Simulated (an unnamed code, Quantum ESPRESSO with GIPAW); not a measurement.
# NaPH3NO3: from the crystal structure to its NMR spectrum, part 2 of 2

What would the 1H NMR spectrum of NaPH3NO3 look like, and which site gives which line?

Quantum ESPRESSO with GIPAW; PBEsol.

So far. Step 3 (Magnetic response): An axis of order three or more runs through P, Na and N, so two principal values coincide and the skew is ±1. In this run the largest span is that of P (site symmetry 3), with principal values 163.5, 327.3 and 327.3 ppm. On H the most shielded direction lies along its short bond to N.

## 4. Electric field gradients

Level of this step: DFT, PBEsol, plane-wave PAW, default files, scalar-relativistic, field gradients (unnamed code).

2H, 23Na, 17O and 14N have a quadrupole moment, which couples to the field gradient and broadens the lines. The gradient is a property of the ground-state density and needs no response; it is taken from a second code that counts the whole PAW charge. C_Q = eQV_zz/h, with Q = 0.00285783 barn for 2H, 0.104 barn for 23Na, -0.02558 barn for 17O, 0.02044 barn for 14N.

This step: DFT, PBEsol, plane-wave PAW, default files (PAW set soft_2), scalar-relativistic, field gradients (unnamed code), on the same atoms.

The input, input.yaml:

```yaml
crystal:
  lattice:
    - [5.8062580308, 0.0, 0.0]
    - [-2.9031290154, 5.0283669556, 0.0]
    - [0.0, 0.0, 6.141052]
  atoms:
    - { symbol: P, position: [0.66666667, 0.33333333, 0.8101472409] }
    - { symbol: P, position: [0.33333333, 0.66666667, 0.3101472409] }
    - { symbol: Na, position: [0.0, 0.0, 0.4969497038] }
    - { symbol: Na, position: [0.0, 0.0, 0.9969497038] }
    - { symbol: O, position: [0.758156249, 0.6226092098, 0.751186654] }
    - { symbol: O, position: [0.3773907902, 0.1355470392, 0.751186654] }
    - { symbol: O, position: [0.8644529609, 0.241843751, 0.751186654] }
    - { symbol: O, position: [0.241843751, 0.3773907902, 0.251186654] }
    - { symbol: O, position: [0.6226092098, 0.8644529608, 0.251186654] }
    - { symbol: O, position: [0.1355470391, 0.758156249, 0.251186654] }
    - { symbol: "N", position: [0.66666667, 0.33333333, 0.1001533112] }
    - { symbol: "N", position: [0.33333333, 0.66666667, 0.6001533112] }
    - { symbol: H, position: [0.6435308055, 0.1515409957, 0.161766594] }
    - { symbol: H, position: [0.8484590043, 0.4919898099, 0.161766594] }
    - { symbol: H, position: [0.5080101901, 0.3564691945, 0.161766594] }
    - { symbol: H, position: [0.3564691945, 0.8484590043, 0.661766594] }
    - { symbol: H, position: [0.1515409957, 0.5080101901, 0.661766594] }
    - { symbol: H, position: [0.4919898099, 0.6435308055, 0.661766594] }
kpoints:
  mp_grid: { grid: [4, 4, 3] }
scf:
  occupations: { method: fixed }
hamiltonian:
  xc: pbesol
  pseudopotentials: { kind: paw, frozen_core: stored }
output:
  forces: false
  stress: false
  efg:
    quadrupole_moments_barn: { Na: 0.104, O: -0.02558, "N": 0.02044, H: 0.00285783 }
```

On the command line:

```bash
> dft run input.yaml --threads 4 --pin off --max-ram 16384MiB --backend cpu --events-out ev --progress --plain --runs-dir out
```

The log of the run:

```text
[... set-up, SCF cycles and energies left out ...]
--- PAW observables at the nuclei: V_zz in 10²¹ V/m², potentials from the cell's mean, atoms counted from 1 ---
  atom   1  P  V_zz =    +5.809519   η = 0.0000   by run symmetry: allowed
  atom   2  P  V_zz =    +5.809519   η = 0.0000   by run symmetry: allowed
  atom   3  Na V_zz =    +0.054649   η = 0.0000   by run symmetry: allowed   C_q = +0.1374 MHz
  atom   4  Na V_zz =    +0.054649   η = 0.0000   by run symmetry: allowed   C_q = +0.1374 MHz
  atom   5  O  V_zz =    +8.293800   η = 0.1016   by run symmetry: allowed   C_q = -5.1299 MHz
  atom   6  O  V_zz =    +8.293800   η = 0.1016   by run symmetry: allowed   C_q = -5.1299 MHz
  atom   7  O  V_zz =    +8.293800   η = 0.1016   by run symmetry: allowed   C_q = -5.1299 MHz
  atom   8  O  V_zz =    +8.293800   η = 0.1016   by run symmetry: allowed   C_q = -5.1299 MHz
  atom   9  O  V_zz =    +8.293800   η = 0.1016   by run symmetry: allowed   C_q = -5.1299 MHz
  atom  10  O  V_zz =    +8.293800   η = 0.1016   by run symmetry: allowed   C_q = -5.1299 MHz
  atom  11  N  V_zz =    +0.450639   η = 0.0000   by run symmetry: allowed   C_q = +0.2227 MHz
  atom  12  N  V_zz =    +0.450639   η = 0.0000   by run symmetry: allowed   C_q = +0.2227 MHz
  atom  13  H  V_zz =    +2.104355   η = 0.0182   by run symmetry: allowed   C_q = +0.1454 MHz
  atom  14  H  V_zz =    +2.104355   η = 0.0182   by run symmetry: allowed   C_q = +0.1454 MHz
  atom  15  H  V_zz =    +2.104355   η = 0.0182   by run symmetry: allowed   C_q = +0.1454 MHz
  atom  16  H  V_zz =    +2.104355   η = 0.0182   by run symmetry: allowed   C_q = +0.1454 MHz
  atom  17  H  V_zz =    +2.104355   η = 0.0182   by run symmetry: allowed   C_q = +0.1454 MHz
  atom  18  H  V_zz =    +2.104355   η = 0.0182   by run symmetry: allowed   C_q = +0.1454 MHz
[the lines on potentials at the nuclei are left out]
```

The job ended after 1.4 s (4 threads of Arm Neoverse V2, shared host; peak memory 0.48 GiB).

Among nuclei of half-integer spin the second-order effect is largest for 17O on O (spin 5/2, C_Q -5.13 MHz): at 9.4 T it moves the centre of gravity of the MAS line by -54 ppm from δ_iso, and by a quarter of that at twice the field, by δ_Q = −(3/40)(C_Q/ν0)²(1 + η²/3)[I(I+1) − 3/4]/[I²(2I−1)²] × 10⁶ ppm with ν0 = 54.3 MHz.

## 5. Sites, surroundings and shifts

A shielding is counted from the bare nucleus and a shift from a reference compound, with the opposite sign. A fitted line does better than one reference, as its slope takes up part of the functional's error. For ¹H and ⁷Li, with little paramagnetic shielding, slope and scatter come mostly from geometry, vibration and the shape term.

Reference lines, from the same functional and files: 1H: δ = (29.71 − σ) / 1.204, zero at TMS, fitted to 11 measured values, from Ca(BH4)2, Ca(OH)2, CsH2PO4, LiBH4, LiH, MgH2, NaH, NaOH and NH4H2PO4, with a scatter of 0.61 ppm r.m.s., with σ taken with the shape term of a sphere (6.8 ppm here). Kinds of site that fitted badly were split off after the misses were seen, so the scatter is that of the points kept.

Covalently bonded atoms count as neighbours within 1.18 times the sum of their radii. Otherwise a cation's neighbours lie within 1.2 times its shortest bond (1.3 for large cations, each anion's radius taken off where they differ), and an anion's are the cations that count it.

```tsv
site	atom no.	atoms in cell	surroundings	bonds (Å)	δ_iso (ppm)	C_Q (MHz)	η_Q
P	1	2	PO3N	1.53 to 1.78	-	-	-
Na	3	2	NaO6	2.44 to 2.48	-	0.14	0.00
O	5	6	non-bridging on P; 3 neighbours	1.53 to 2.48	-	-5.13	0.10
N	11	2	bound to 3 H and P	1.06 to 1.78	-	0.22	0.00
H	13	6	bound to N, H bond to O at 1.70 Å	1.065	8.91	0.145	0.02
```

Simulated spectrum, 1H MAS at 100 kHz, 14.1 T (600.3 MHz), lines broadened by 0.5 ppm; rigid lattice, with dipolar and J couplings left out: a single narrow line at 8.91 ppm.

Simulated spectrum: 31P MAS at 15 kHz, 18.8 T (324.3 MHz), lines broadened by 1.2 ppm; the axis counts ppm from the isotropic position of P, as −Δσ; rigid lattice, with dipolar and J couplings left out. Lines over 1.5 % of the strongest (ppm: area): 138.7: 0.03, 92.5: 0.20, 46.2: 0.30, 0.0: 1.00, -46.2: 0.65, -92.5: 0.07. Spinning sidebands lie 46.2 ppm apart.

## 6. Results

```json
{
 "1H shift": "8.91 ppm",
 "2H size of C_Q": "0.145 MHz",
 "31P shielding without shape term": "272.7 ppm",
 "23Na shielding without shape term": "549.4 ppm",
 "23Na size of C_Q": "0.14 MHz",
 "17O shielding without shape term": "130.2 ppm",
 "17O size of C_Q": "5.13 MHz",
 "15N shielding without shape term": "151.7 ppm",
 "14N size of C_Q": "0.22 MHz"
}
```

In words: 1H has one site (bound to N, H bond to O at 1.70 Å), with isotropic shift 8.91 ppm. No sound run at another cutoff or mesh is at hand, so convergence rests on the f-sum rule and on experience with these files. Hydrogen's values are less sure: spans of ¹H carry errors of some ppm on PAW files, the bulk susceptibility matters on its narrow scale, and it is treated as a fixed classical nucleus at 0 K. In PBE checks against another PAW code, field gradients made this way came out (cores as stored) 4 to 9 % larger on O (three silicas and corundum) and 6 % smaller on Al (corundum alone). This build of gipaw.x prints that it is not audited and that its numbers are no references by themselves. It also reports spline_ps as false although the input sets it; why was not traced. The field gradients use PAW files made for PBE. The sphere term behind these shifts is unreliable in hexagonal and trigonal cells, by up to a few ppm.

[Banner, clock, file and message-heading lines were taken out of the pw.x and gipaw.x logs.]

[Logs are printed without paths, hosts, clocks, repeated set-up lines and the standing remarks that a program may print on its own settings, such as how far it seeks lower states.]

[Hosts, paths, dates, database ids (printed as entryN), source tags and the programs' standing remarks are cut or masked in the printed files.]

[Where no reference line passes its bar on scatter, no shift is given, so a measured shift of this compound may stand uncompared.]

[This study's Quantum ESPRESSO runs used a patched development version (8.0dev).]
